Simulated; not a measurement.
Computed results, one entry a study.

Phonon-limited resistivity of ScAl3 (Pm-3m). Symmetry: Pm-3m, No. 221, cubic system. The conventional cell has a = 4.106 Å, b = 4.106 Å, c = 4.106 Å, α = 90.00°, β = 90.00°, γ = 90.00°. Sc has 12 Al at 2.90 Å nearest. Nearest to Al lie 4 Sc at 2.90 Å and 8 Al at 2.90 Å. Farther neighbours are not listed. The calculation used DFT PBE, scalar-relativistic, plane waves, PAW, with cutoff 420 eV, 6×6×6 k-mesh, Methfessel-Paxton occupations, smearing width 0.2 eV, 12×12×12 scattering mesh, 2×2×2 q-mesh in one of its runs. The run is PBE, q 2×2×2, k 6×6×6, scattering 12×12×12 and the coupling constant λ is 0.214. The log mean phonon energy ħω_log is 28.0 meV, the states at the Fermi level are 0.666 states/eV/spin/cell and the resistivity at 300 K is 7.42 μΩ cm. The Drude plasma energy is 5.72 eV and the resistivity times mean free path is 13.1 × 10⁻¹⁶ Ω m². The Hall coefficient at 300 K is -22 × 10⁻¹¹ m³/C and the change between its two finest scattering meshes is λ 10 %, resistivity at 300 K 19 %. The time of that run is 2.1 min. It took 6 runs, 4.8 min in all on 4 threads of Arm Neoverse V2, shared host (the runs of this entry). On the last rung that gave a resistivity at the base settings (q 2×2×2, k 6×6×6, scattering 12×12×12), ScAl3 (Pm-3m) has λ = 0.21 and a phonon-limited resistivity of 7.42 μΩ cm at 300 K. Twice the integral of α²F/ω over this curve gives λ = 0.21, half of it from below 30.8 meV. The program's warnings: eigensolver not converged. The resistivity is not converged: the component that moves most changes by 19 % between the two finest meshes at 300 K. The imaginary mode of the coarsest meshes is gone at the same wavevector on the finer ones. In the run quoted no mode is imaginary at the wavevectors of the 2×2×2 mesh; another run of the session found or stopped at an imaginary mode. Only scattering by harmonic phonons counts; impurities, grain boundaries and thermal expansion are left out.

```
Sc Al
1.0
     4.10636    0.00000    0.00000
     0.00000    4.10636    0.00000
     0.00000    0.00000    4.10636
Sc Al
1 3
Direct
  0.00000 0.00000 0.00000
  0.50000 0.00000 0.50000
  0.00000 0.50000 0.50000
  0.50000 0.50000 0.00000
```

[Logs are printed without paths, hosts, clocks, repeated set-up lines and the standing remarks that a program may print on its own settings, such as how far it seeks lower states.]

[Hosts, paths, dates, database ids (printed as entryN), source tags and the programs' standing remarks are cut or masked in the printed files.]
